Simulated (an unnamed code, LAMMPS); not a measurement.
## P in place of Si at several sites of amorphous Si0.85C0.15 (202 atoms)

At which site of amorphous Si0.85C0.15 (202 atoms) does P in place of Si cost least, and what about the site decides it?

Calculated with the unnamed code; Kohn-Sham DFT, LDA, PAW (set soft_2), plane waves.

## 1. The starting structure

The cell holds 202 atoms: 172 Si and 30 C. Its edges and angles: a = 15.022 Å, b = 15.022 Å, c = 15.022 Å, α = 90.0°, β = 90.0°, γ = 90.0°. 202 atoms (172 Si, 30 C) placed at random at 2.54 g/cm³, melted at 4500 K for 10 ps at fixed volume with the Tersoff potential (Tersoff, Phys. Rev. B 39, 5566 (1989)). Quenched from 4500 K to 300 K at 20 K/ps and fixed volume, held 5 ps, then minimised at fixed cell.

What the set-up can't give: The quench rate of 20 K/ps is many orders above laboratory rates, so the cell is likely richer in defects and strain than a real sample. The starting topology of bonds comes from the classical model, and needn't be the one that DFT or experiment would give. The Brillouin zone is sampled at Γ only, in a cell whose shortest periodic width is 15 Å.

## 2. Single point at the start

A single point comes first, to see the forces before anything moves.

Contents of input.yaml:

```yaml
crystal:
  lattice:
    - [15.0216, 0.0, 0.0]
    - [0.0, 15.0216, 0.0]
    - [0.0, 0.0, 15.0216]
  atoms:
    - { symbol: Si, position: [0.38643, 0.08413, 0.40386] }
    - { symbol: Si, position: [0.12055, 0.98894, 0.01745] }
    - { symbol: Si, position: [0.9665, 0.63556, 0.53931] }
    - { symbol: Si, position: [0.31999, 0.52328, 0.01136] }
    - { symbol: Si, position: [0.06953, 0.66052, 0.26929] }
    - { symbol: Si, position: [0.88884, 0.12205, 0.49094] }
    - { symbol: Si, position: [0.18047, 0.65807, 0.71261] }
    - { symbol: Si, position: [0.59777, 0.28509, 0.363] }
    - { symbol: Si, position: [0.65563, 0.91999, 0.9533] }
    - { symbol: Si, position: [0.99643, 0.5223, 0.31304] }
    - { symbol: Si, position: [0.71783, 0.81346, 0.8531] }
    - { symbol: Si, position: [0.46389, 0.42905, 0.39735] }
    - { symbol: Si, position: [0.36205, 0.9597, 0.18012] }
    - { symbol: Si, position: [0.85543, 0.78625, 0.92682] }
    - { symbol: Si, position: [0.64147, 0.8442, 0.44574] }
    - { symbol: Si, position: [0.21996, 0.41382, 0.2105] }
    - { symbol: Si, position: [0.2792, 0.17816, 0.09498] }
    - { symbol: Si, position: [0.95091, 0.75241, 0.23299] }
    - { symbol: Si, position: [0.805, 0.32113, 0.22672] }
    - { symbol: Si, position: [0.64373, 0.78071, 0.7108] }
    - { symbol: Si, position: [0.86488, 0.63124, 0.88832] }
    - { symbol: Si, position: [0.55157, 0.24333, 0.1435] }
    - { symbol: Si, position: [0.11094, 0.05041, 0.38777] }
    - { symbol: Si, position: [0.83067, 0.30606, 0.63878] }
    - { symbol: Si, position: [0.86687, 0.9525, 0.33518] }
    - { symbol: Si, position: [0.63029, 0.06386, 0.88814] }
    - { symbol: Si, position: [0.9637, 0.86615, 0.83725] }
    - { symbol: Si, position: [0.293, 0.97528, 0.47246] }
    - { symbol: Si, position: [0.50712, 0.85249, 0.76431] }
    - { symbol: Si, position: [0.26666, 0.33644, 0.07189] }
    - { symbol: Si, position: [0.02906, 0.28345, 0.71349] }
    - { symbol: Si, position: [0.47583, 0.10793, 0.87217] }
    [... 164 atom lines left out ...]
    - { symbol: C, position: [0.24488, 0.02867, 0.83976] }
    - { symbol: C, position: [0.5556, 0.62961, 0.81776] }
    - { symbol: C, position: [0.47913, 0.13761, 0.46334] }
    - { symbol: C, position: [0.92439, 0.23584, 0.66993] }
    - { symbol: C, position: [0.77094, 0.65784, 0.05335] }
    - { symbol: C, position: [0.28793, 0.68064, 0.3591] }
kpoints:
  mp_grid: { grid: [1, 1, 1] }
hamiltonian:
  xc: lda
scf:
  occupations: { method: gaussian, width: 0.05 }
output:
  forces: true
```

The run is started by

```console
> dft run input.yaml --threads 4 --pin off --max-ram 8192MiB --backend cpu --events-out ev --progress --plain --runs-dir out
```

Numbers of over 12 decimals in the logs are rounded to 6 here.

The log of the run:

```text
Engine: dft, x86_64-unknown-linux-gnu
Pseudopotentials: kind: paw
Pseudopotential: Si, paw, valence charge 4, recommended cutoff 420 eV (normal), Si.paw
Pseudopotential: C, paw, valence charge 4, recommended cutoff 420 eV (normal), C.paw
[... 3 lines on functional and potentials left out ...]
Crystal: 202 atoms, lattice volume = 3389.601 Å³
Basis set: ecut = 420 eV, 66539 PW (Γ)
Bands: 606, of which v1, the nominal top of the filled ones, is band 404 counted from 1 (403 counted from 0)
Symmetry: 1 space group operations
Space group: P1 (ITA 1), of the structure as read, at distance tolerance 1.5e-4 Å
k-points: 1
[... 7 lines on functional and potentials left out ...]
Initial density: superposition of atomic densities (neutral atoms: chi_scale 0, normalization atom), corrected by the library's trained network
Initial wavefunctions: pseudopotential atomic-orbital guess
Functional: x = slater, c = lda
SCF iter   1: F=—  HF=-111895.980157 eV  |F-HF|=—  |Δ(HF+E_count)|=         —  Δρ=6.94e-3  dr2=4.76e0  ethr=1.77e-3  ⟨swp⟩=6.0  Hψ=2827  notcnv=0  defer=91
preconditioner: auto → Resta (q_TF=auto, 2.148 Å⁻¹)  ε∞=5.9  [insulator: Δε(μ)=0.056 eV  Ē_g=8.178 eV  σ=0.050 eV  W_gap=0.57  n_scr=586 (ndim 8)  ℏωp=18.1 eV  f_vac=0.000  D(μ)=45.74/eV (n_scr^D=202)  ε∞_Penn≈5.9]
SCF iter   2: F=—  HF=-111895.479178 eV  |F-HF|=—  |Δ(HF+E_count)|=   5.01e-1  Δρ=3.30e-3  dr2=5.94e-1  ethr=5.90e-4  ⟨swp⟩=1.0  Hψ=697  notcnv=0  defer=126
preconditioner: auto → Kerker (q_TF=auto, 2.148 Å⁻¹)  [metal: Δε(μ)=0.041 eV  Ē_g=8.186 eV  σ=0.050 eV  W_gap=0.44  n_scr=586 (ndim 8)  ℏωp=18.1 eV  f_vac=0.000  D(μ)=54.17/eV (n_scr^D=256)]
SCF iter   3: F=—  HF=-111895.372870 eV  |F-HF|=—  |Δ(HF+E_count)|=   1.06e-1  Δρ=8.49e-4  dr2=6.10e-2  ethr=7.35e-5  ⟨swp⟩=3.0  Hψ=816  notcnv=0  defer=126
SCF iter   4: F=—  HF=-111895.365493 eV  |F-HF|=—  |Δ(HF+E_count)|=   7.38e-3  Δρ=1.62e-4  dr2=4.14e-3  ethr=7.55e-6  ⟨swp⟩=3.0  Hψ=839  notcnv=0  defer=126
SCF iter   5: F=—  HF=-111895.365153 eV  |F-HF|=—  |Δ(HF+E_count)|=   3.40e-4  Δρ=4.83e-5  dr2=5.45e-4  ethr=5.12e-7  ⟨swp⟩=1.0  Hψ=423  notcnv=0  defer=126
SCF iter   6: F=—  HF=-111895.365100 eV  |F-HF|=—  |Δ(HF+E_count)|=   5.32e-5  Δρ=1.43e-5  dr2=2.69e-5  ethr=6.74e-8  ⟨swp⟩=3.0  Hψ=872  notcnv=0  defer=126
SCF iter   7: F=—  HF=-111895.367305 eV  |F-HF|=—  |Δ(HF+E_count)|=   2.21e-3  Δρ=4.55e-6  dr2=3.77e-6  ethr=3.33e-9  ⟨swp⟩=1.0  Hψ=606  notcnv=0  defer=183
SCF iter   8: F=—  HF=-111895.367305 eV  |F-HF|=—  |Δ(HF+E_count)|=   3.46e-7  Δρ=1.88e-6  dr2=3.01e-7  ethr=4.67e-10  ⟨swp⟩=2.0  Hψ=828  notcnv=0  defer=183
SCF iter   9: F=-111895.367305 eV  HF=-111895.367305 eV  |F-HF|=2.58e-8  |Δ(HF+E_count)|=   3.39e-8  Δρ=5.35e-7  dr2=3.91e-8  ethr=1.24e-11  ⟨swp⟩=4.0  Hψ=1812  notcnv=0
SCF 1 converged in 9 iterations: F = -111895.367305 eV  dr2 = 3.91e-8
  greatest PAW one-centre occupation: 0.693 electrons in one spin orbital (limit 2), on the Si atom at site 158 (counted from 0), in its partial waves of l = 0
SCF converged after 9 iterations
Free energy (F): -111895.367305 eV
Harris-Foulkes:  -111895.367305 eV  (|F-HF|=2.58e-8)
Internal energy: -111895.294257 eV  (E = F + TS)
E sigma→0 (E₀):  -111895.330781 eV
Entropy (-TS):   -0.073048 eV (-0.362 meV/atom)
Fermi energy:    7.136311 eV
--- Per-component energies (eV) ---
  E_band       = 1255.691473
  E_kinetic    = 9674.791102
  E_local      = -10004.246518  (includes V_loc(G=0)·N_el)
  E_nonlocal   = 5454.260374
  E_hartree    = 3363.871810
  E_xc         = -10886.445920
  E_vxc        = -9920.837070  (∫ρ·V_xc dr)
  E_paw        = -86324.280427  (= ΣΔE_a)
  E_vpaw       = -676.021996  (= ΣTr[D̂ρ^β])
  E_aug_tail   = 0.001281  (compensation charges beyond the density's cutoff)
  E_ewald      = -23189.635818
  E_core_change = 16.389860  (= ΣΔE_core)
  E_smearing   = -0.073048  (= −TS)
  E_closure    = -0.000000  (closes the sum)
  Σ components = -111895.367305   (vs F -111895.367305, Δ=0.00e0)
--- Forces (eV/Å), atoms counted from 1 ---
  atom   1  Si     0.36440724    -0.67207721     0.43849615
  atom   2  Si    -0.35106846    -0.08589556    -0.35908145
  atom   3  Si     0.11689353     0.01708568     0.08784270
  atom   4  Si    -0.27728756     0.24758097     0.31547517
  atom   5  Si    -0.15547955    -0.05426697     0.21216805
  atom   6  Si    -0.20514194     0.13335819     0.00531592
  atom   7  Si    -0.17037922    -0.03169471    -0.68073098
  atom   8  Si     0.26130050     0.01730588    -0.50144883
  atom   9  Si     0.40563517    -0.00822418     0.05966442
  atom  10  Si     0.10647390     0.18592116    -0.05294600
  atom  11  Si    -0.00210024     0.32261495     0.42024206
  atom  12  Si     0.34370415     0.30124003    -0.51108857
  atom  13  Si     0.02826141    -0.06527114    -0.25897413
  atom  14  Si    -0.01857937    -0.01548682     0.02405107
[...]
atom 201  C      1.63910696    -1.00280931    -0.78823155
  atom 202  C      0.09446610    -0.16707898     0.19388374
  max |Σ_I F_I| component: 1.07e-4 eV/Å
```

It took 47 s on 4 threads of AMD EPYC 7B13 (Zen 3), shared host; peak memory 4.6 GiB; 3 min of CPU time.

The r.m.s. force at the start is 0.44 eV/Å.

## 3. Relaxation

The atoms are relaxed in the fixed cell, aiming at the force tolerance of the input.

Contents of input.yaml:

```yaml
crystal:
  lattice:
    - [15.0216, 0.0, 0.0]
    - [0.0, 15.0216, 0.0]
    - [0.0, 0.0, 15.0216]
  atoms:
    [... the 202 atom lines of step 2 ...]
kpoints:
  mp_grid: { grid: [1, 1, 1] }
hamiltonian:
  xc: lda
scf:
  occupations: { method: gaussian, width: 0.05 }
output:
  forces: true
relax:
  f_tol: 0.05
  max_steps: 120
```

The log of the run:

```text
[...]
Crystal: 202 atoms, lattice volume = 3389.601 Å³
Basis set: ecut = 420 eV, 66539 PW (Γ)
Bands: 606, of which v1, the nominal top of the filled ones, is band 404 counted from 1 (403 counted from 0)
Symmetry: 1 space group operations
[...]
k-points: 1
[...]
SCF iter   1: F=—  HF=-111895.980158 eV  |F-HF|=—  |Δ(HF+E_count)|=         —  Δρ=6.94e-3  dr2=4.76e0  ethr=1.77e-3  ⟨swp⟩=6.0  Hψ=2827  notcnv=0  defer=91
[...]
SCF iter   7: F=-111895.367302 eV  HF=-111895.367305 eV  |F-HF|=3.46e-6  |Δ(HF+E_count)|=   5.96e-6  Δρ=5.81e-6  dr2=4.90e-6  ethr=7.74e-9  ⟨swp⟩=3.0  Hψ=1419  notcnv=0
SCF 1 converged in 7 iterations: F = -111895.367302 eV  dr2 = 4.90e-6
[...]
relax step   1: F+E_penalty+E_count = -111895.36730162 eV  Δ(F+E_penalty+E_count) = +0.000e0 eV  max|allowed force component| = 2.645e0 eV/Å  Δτ_max = 0.0000 Å  (7 SCF iters, dr2 threshold 6.25e-5 eV, accepted)
[...]
relax step   2: F+E_penalty+E_count = -111899.07317682 eV  Δ(F+E_penalty+E_count) = -3.706e0 eV  max|allowed force component| = 1.713e0 eV/Å  Δτ_max = 0.1949 Å  (6 SCF iters, dr2 threshold 1.00e-4 eV, accepted)
[...]
relax step   3: F+E_penalty+E_count = -111901.44982369 eV  Δ(F+E_penalty+E_count) = -2.377e0 eV  max|allowed force component| = 1.551e0 eV/Å  Δτ_max = 0.1957 Å  (6 SCF iters, dr2 threshold 1.00e-4 eV, accepted)
relax step   4: F+E_penalty+E_count = -111903.19226345 eV  Δ(F+E_penalty+E_count) = -1.742e0 eV  max|allowed force component| = 1.167e0 eV/Å  Δτ_max = 0.2000 Å  (6 SCF iters, dr2 threshold 1.00e-4 eV, accepted)
relax step   5: F+E_penalty+E_count = -111903.94115925 eV  Δ(F+E_penalty+E_count) = -7.489e-1 eV  max|allowed force component| = 1.289e0 eV/Å  Δτ_max = 0.1946 Å  (6 SCF iters, dr2 threshold 1.00e-4 eV, accepted)
relax step   6: F+E_penalty+E_count = -111904.42046526 eV  Δ(F+E_penalty+E_count) = -4.793e-1 eV  max|allowed force component| = 6.262e-1 eV/Å  Δτ_max = 0.2000 Å  (6 SCF iters, dr2 threshold 1.00e-4 eV, accepted)
relax step   7: F+E_penalty+E_count = -111904.88647558 eV  Δ(F+E_penalty+E_count) = -4.660e-1 eV  max|allowed force component| = 5.678e-1 eV/Å  Δτ_max = 0.1939 Å  (6 SCF iters, dr2 threshold 9.26e-5 eV, accepted)
relax step   8: F+E_penalty+E_count = -111905.37238445 eV  Δ(F+E_penalty+E_count) = -4.859e-1 eV  max|allowed force component| = 7.142e-1 eV/Å  Δτ_max = 0.1948 Å  (6 SCF iters, dr2 threshold 7.61e-5 eV, accepted)
relax step   9: F+E_penalty+E_count = -111905.73937132 eV  Δ(F+E_penalty+E_count) = -3.670e-1 eV  max|allowed force component| = 1.156e0 eV/Å  Δτ_max = 0.1927 Å  (6 SCF iters, dr2 threshold 1.00e-4 eV, accepted)
relax step  10: F+E_penalty+E_count = -111905.98491860 eV  Δ(F+E_penalty+E_count) = -2.455e-1 eV  max|allowed force component| = 3.277e-1 eV/Å  Δτ_max = 0.1945 Å  (6 SCF iters, dr2 threshold 1.00e-4 eV, accepted)
relax step  11: F+E_penalty+E_count = -111906.18226011 eV  Δ(F+E_penalty+E_count) = -1.973e-1 eV  max|allowed force component| = 1.552e-1 eV/Å  Δτ_max = 0.1948 Å  (6 SCF iters, dr2 threshold 8.63e-6 eV, accepted)
relax step  12: F+E_penalty+E_count = -111906.31848926 eV  Δ(F+E_penalty+E_count) = -1.362e-1 eV  max|allowed force component| = 2.494e-1 eV/Å  Δτ_max = 0.1715 Å  (8 SCF iters, accepted)
relax step  13: F+E_penalty+E_count = -111906.52195956 eV  Δ(F+E_penalty+E_count) = -2.035e-1 eV  max|allowed force component| = 3.659e-1 eV/Å  Δτ_max = 0.1934 Å  (6 SCF iters, dr2 threshold 1.39e-5 eV, accepted)
relax step  14: F+E_penalty+E_count = -111906.77518771 eV  Δ(F+E_penalty+E_count) = -2.532e-1 eV  max|allowed force component| = 3.144e-1 eV/Å  Δτ_max = 0.1947 Å  (6 SCF iters, dr2 threshold 1.00e-4 eV, accepted)
relax step  15: F+E_penalty+E_count = -111907.08923279 eV  Δ(F+E_penalty+E_count) = -3.140e-1 eV  max|allowed force component| = 5.421e-1 eV/Å  Δτ_max = 0.1966 Å  (6 SCF iters, dr2 threshold 7.29e-5 eV, accepted)
relax step  16: F+E_penalty+E_count = -111907.49815508 eV  Δ(F+E_penalty+E_count) = -4.089e-1 eV  max|allowed force component| = 7.767e-1 eV/Å  Δτ_max = 0.1980 Å  (6 SCF iters, dr2 threshold 1.00e-4 eV, accepted)
relax step  17: F+E_penalty+E_count = -111907.96984743 eV  Δ(F+E_penalty+E_count) = -4.717e-1 eV  max|allowed force component| = 7.654e-1 eV/Å  Δτ_max = 0.2000 Å  (6 SCF iters, dr2 threshold 1.00e-4 eV, accepted)
relax step  18: F+E_penalty+E_count = -111908.21682197 eV  Δ(F+E_penalty+E_count) = -2.470e-1 eV  max|allowed force component| = 1.077e0 eV/Å  Δτ_max = 0.1948 Å  (6 SCF iters, dr2 threshold 1.00e-4 eV, accepted)
relax step  19: F+E_penalty+E_count = -111908.26942248 eV  Δ(F+E_penalty+E_count) = -5.260e-2 eV  max|allowed force component| = 5.223e-1 eV/Å  Δτ_max = 0.2000 Å  (6 SCF iters, dr2 threshold 1.00e-4 eV, accepted)
relax step  20: F+E_penalty+E_count = -111908.43115225 eV  Δ(F+E_penalty+E_count) = -1.617e-1 eV  max|allowed force component| = 3.327e-1 eV/Å  Δτ_max = 0.1392 Å  (6 SCF iters, dr2 threshold 6.41e-5 eV, accepted)
relax step  21: F+E_penalty+E_count = -111908.49215363 eV  Δ(F+E_penalty+E_count) = -6.100e-2 eV  max|allowed force component| = 1.517e-1 eV/Å  Δτ_max = 0.0487 Å  (6 SCF iters, dr2 threshold 2.60e-5 eV, accepted)
relax step  22: F+E_penalty+E_count = -111908.53860694 eV  Δ(F+E_penalty+E_count) = -4.645e-2 eV  max|allowed force component| = 2.478e-1 eV/Å  Δτ_max = 0.0511 Å  (6 SCF iters, dr2 threshold 4.78e-6 eV, accepted)
relax step  23: F+E_penalty+E_count = -111908.79443301 eV  Δ(F+E_penalty+E_count) = -2.558e-1 eV  max|allowed force component| = 7.915e-1 eV/Å  Δτ_max = 0.1950 Å  (6 SCF iters, dr2 threshold 1.28e-5 eV, accepted)
relax step  24: F+E_penalty+E_count = -111909.18181186 eV  Δ(F+E_penalty+E_count) = -3.874e-1 eV  max|allowed force component| = 4.868e-1 eV/Å  Δτ_max = 0.1947 Å  (6 SCF iters, dr2 threshold 1.00e-4 eV, accepted)
relax step  25: F+E_penalty+E_count = -111909.24379062 eV  Δ(F+E_penalty+E_count) = -6.198e-2 eV  max|allowed force component| = 2.802e0 eV/Å  Δτ_max = 0.1986 Å  (6 SCF iters, dr2 threshold 8.96e-5 eV, accepted)
[...]
relax step  31: F+E_penalty+E_count = -111909.85984111 eV  Δ(F+E_penalty+E_count) = +3.147e-1 eV  max|allowed force component| = 6.371e-1 eV/Å  Δτ_max = 0.2000 Å  (6 SCF iters, dr2 threshold 5.44e-5 eV, rejected (line search))
relax step  32: F+E_penalty+E_count = -111910.27393197 eV  Δ(F+E_penalty+E_count) = -9.941e-2 eV  max|allowed force component| = 1.264e-1 eV/Å  Δτ_max = 0.0893 Å  (8 SCF iters, accepted)
relax step  33: F+E_penalty+E_count = -111910.29820075 eV  Δ(F+E_penalty+E_count) = -2.427e-2 eV  max|allowed force component| = 9.539e-2 eV/Å  Δτ_max = 0.0457 Å  (7 SCF iters, accepted)
relax step  34: F+E_penalty+E_count = -111910.35941800 eV  Δ(F+E_penalty+E_count) = -6.122e-2 eV  max|allowed force component| = 2.309e-1 eV/Å  Δτ_max = 0.1439 Å  (8 SCF iters, accepted)
[...]
relax step  43: F+E_penalty+E_count = -111911.13729228 eV  Δ(F+E_penalty+E_count) = -2.828e-2 eV  max|allowed force component| = 1.121e-1 eV/Å  Δτ_max = 0.1037 Å  (7 SCF iters, accepted)
relax step  44: F+E_penalty+E_count = -111911.19269817 eV  Δ(F+E_penalty+E_count) = -5.541e-2 eV  max|allowed force component| = 1.703e-1 eV/Å  Δτ_max = 0.1945 Å  (7 SCF iters, accepted)
[...]
relax step  57: F+E_penalty+E_count = -111912.10592383 eV  Δ(F+E_penalty+E_count) = -5.932e-2 eV  max|allowed force component| = 3.157e-1 eV/Å  Δτ_max = 0.1950 Å  (6 SCF iters, dr2 threshold 4.69e-5 eV, accepted)
relax step  58: F+E_penalty+E_count = -111912.15328824 eV  Δ(F+E_penalty+E_count) = -4.736e-2 eV  max|allowed force component| = 4.746e-1 eV/Å  Δτ_max = 0.1954 Å  (6 SCF iters, dr2 threshold 9.97e-5 eV, accepted)
relax step  59: F+E_penalty+E_count = -111912.21007941 eV  Δ(F+E_penalty+E_count) = -5.679e-2 eV  max|allowed force component| = 2.876e-1 eV/Å  Δτ_max = 0.0812 Å  (6 SCF iters, dr2 threshold 1.00e-4 eV, accepted)
relax step  60: F+E_penalty+E_count = -111912.23760391 eV  Δ(F+E_penalty+E_count) = -2.752e-2 eV  max|allowed force component| = 2.771e-1 eV/Å  Δτ_max = 0.0951 Å  (6 SCF iters, dr2 threshold 3.04e-5 eV, accepted)
relax step  61: F+E_penalty+E_count = -111912.24601238 eV  Δ(F+E_penalty+E_count) = -8.408e-3 eV  max|allowed force component| = 1.942e-1 eV/Å  Δτ_max = 0.0184 Å  (6 SCF iters, dr2 threshold 2.82e-5 eV, accepted)
relax step  62: F+E_penalty+E_count = -111912.25043954 eV  Δ(F+E_penalty+E_count) = -4.427e-3 eV  max|allowed force component| = 1.025e-1 eV/Å  Δτ_max = 0.0305 Å  (6 SCF iters, dr2 threshold 1.85e-5 eV, accepted)
relax step  63: F+E_penalty+E_count = -111912.25110755 eV  Δ(F+E_penalty+E_count) = -6.680e-4 eV  max|allowed force component| = 1.030e-1 eV/Å  Δτ_max = 0.0284 Å  (6 SCF iters, dr2 threshold 2.93e-6 eV, accepted)
relax step  64: F+E_penalty+E_count = -111912.25347845 eV  Δ(F+E_penalty+E_count) = -2.371e-3 eV  max|allowed force component| = 3.860e-2 eV/Å  Δτ_max = 0.0164 Å  (6 SCF iters, dr2 threshold 2.96e-6 eV, accepted)
[...]
relax step  65: F+E_penalty+E_count = -111912.25347845 eV  Δ(F+E_penalty+E_count) = -2.299e-9 eV  max|allowed force component| = 3.860e-2 eV/Å  Δτ_max = 0.0000 Å  (6 SCF iters, accepted)
SCF converged after 6 iterations
Free energy (F): -111912.253478 eV
[...]
Internal energy: -111912.247456 eV  (E = F + TS)
E sigma→0 (E₀):  -111912.250467 eV
Entropy (-TS):   -0.006022 eV (-0.030 meV/atom)
Fermi energy:    7.148993 eV
[...]
--- Forces (eV/Å), atoms counted from 1 ---
  atom   1  Si     0.00288481     0.00166403     0.00195834
  atom   2  Si     0.00198965     0.00130022     0.00001555
  atom   3  Si     0.00035725     0.00025816    -0.00248843
  atom   4  Si     0.00052870    -0.00215995    -0.00258920
  atom   5  Si     0.00251932    -0.00109346    -0.00040348
  atom   6  Si     0.00085303     0.00115132    -0.00213888
  atom   7  Si    -0.00147374     0.00091243    -0.00197237
  atom   8  Si     0.00064969     0.00061902     0.00149153
  atom   9  Si    -0.00122940     0.00087116    -0.00046246
  atom  10  Si     0.00191037    -0.00399191     0.00216252
  atom  11  Si    -0.00025172     0.00095579     0.00106333
  atom  12  Si    -0.00132714     0.00018247     0.00224232
  atom  13  Si     0.00053849     0.00049023    -0.00007821
  atom  14  Si     0.00083954     0.00437127     0.00020036
[...]
atom 201  C      0.03482711    -0.00648369     0.02346724
  atom 202  C     -0.00105989    -0.00651025     0.00184589
  max |Σ_I F_I| component: 2.17e-4 eV/Å
--- Relaxed structure (65 steps of the walk, 64 accepted, 0 SCFs on fresh bases) ---
  F+E_penalty+E_count = -111912.25347845 eV   max|allowed force component| = 3.860e-2 eV/Å
  atoms:
    - { symbol: Si, position: [0.378192, 0.082817, 0.401195] }
    - { symbol: Si, position: [0.119753, 0.977640, 0.018316] }
    - { symbol: Si, position: [0.961009, 0.631258, 0.548236] }
    - { symbol: Si, position: [0.326731, 0.529829, 0.020852] }
[...]
- { symbol: C, position: [0.271945, 0.682549, 0.370259] }
```

Run time: 32 min. Hardware: 4 threads; peak memory 4.6 GiB; 2 h of CPU time.

The relaxation converged after 65 steps, 16.9 eV below its start, with a largest force component of 0.039 eV/Å.

[end of part 1 of 3]

[Logs are printed without paths, hosts, clocks, repeated set-up lines and the standing remarks that a program may print on its own settings, such as how far it seeks lower states.]

[Hosts, paths, dates, database ids (printed as entryN), source tags and the programs' standing remarks are cut or masked in the printed files.]
